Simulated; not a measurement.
The crystal is KMgF3 (Pm-3m).

Symmetry: Pm-3m, No. 221, cubic system. Conventional cell: a = 3.986 Å, b = 3.986 Å, c = 3.986 Å, α = 90.00°, β = 90.00°, γ = 90.00°. K has 12 F at 2.82 Å nearest. Nearest to Mg lie 6 F at 1.99 Å. Nearest to F lie 2 Mg at 1.99 Å and 4 K at 2.82 Å. Farther neighbours and most contacts between anions are not listed.

```yaml
crystal:
  lattice:
    - [3.98590, 0.00000, 0.00000]
    - [0.00000, 3.98590, 0.00000]
    - [0.00000, 0.00000, 3.98590]
  atoms:
    - { symbol: K, position: [0.50000, 0.50000, 0.50000] }
    - { symbol: Mg, position: [0.00000, 0.00000, 0.00000] }
    - { symbol: F, position: [0.50000, 0.00000, 0.00000] }
    - { symbol: F, position: [0.00000, 0.50000, 0.00000] }
    - { symbol: F, position: [0.00000, 0.00000, 0.50000] }
```

The cell and positions come from the Crystallography Open Database and are kept as given unless a step says otherwise. PAW set soft_2, made with PBE.

Gaps computed with an electronic-structure code without a self-energy: PBE 7.33 eV, HSE06 9.58 eV and PBE0 10.34 eV. The mean ε∞ by PBE perturbation theory is 2.09.

Question: Estimate the G0W0@PBE gap with 4×4×4 mesh, 406 empty bands, screening to 200 eV, default PAW files.

About 11.36 eV: on its mesh the run moves the gap from 7.33 eV by +4.02 eV. Among the scalar-relativistic levels given, PBE0 is nearest (−1.02 eV). One-shot corrections scale roughly with one over ε∞, here 0.48. Bands and cutoff are finite, so the gap is not at the basis limit. The miss can reach some tenths of an eV and take either sign; the mesh is an error of its own. The 4×4×4 mesh is coarse for this cell (its supercell is 16 Å along the shortest edge). The RPA ε∞ on it, from the PBE start, is 2.01; such meshes misread the long-range screening, most where the gap is narrow. This is the ideal cubic cell; many perovskites, halides above all, are cubic only on average, and local tilts or off-centring can widen the gap.

Wall times in the study that this comes from, which may hold more runs than are used here (KMgF3, 5 atoms, cutoff 420 eV), all on 1 × NVIDIA H100 80GB HBM3 (shared by up to 3 runs) with 3 threads of AMD EPYC 7R13 (Zen 3), shared host:

| run | level | k-mesh | empty bands | screening cutoff | frequencies | wall time |
| --- | --- | --- | --- | --- | --- | --- |
| SCF and bands | PBE | 6×6×6 | – | – | – | 3.2 s |
| G0W0 | PBE | 4×4×4 | 406 | 200 eV | contour deformation | 8.3 s |
| SCF and bands | HSE06 | 4×4×4 | – | – | – | 12 s |
| dielectric response | PBE | 6×6×6 | – | – | – | 7.6 s |
| SCF and bands | PBE0 | 4×4×4 | – | – | – | 16 s |

[Paths, hosts, dates, memory and timing lines, banners, echoed tables and standing remarks are left out of the program output.]

[Logs are printed without paths, hosts, clocks, repeated set-up lines and the standing remarks that a program may print on its own settings, such as how far it seeks lower states.]

[Runs of the session that timed out or met a known fault of the program may be left out.]

[Cells called generated may have been cut or substituted from an entry of the Crystallography Open Database or the Materials Project.]

[Hosts, paths, dates, database ids (printed as entryN), source tags and the programs' standing remarks are cut or masked in the printed files.]
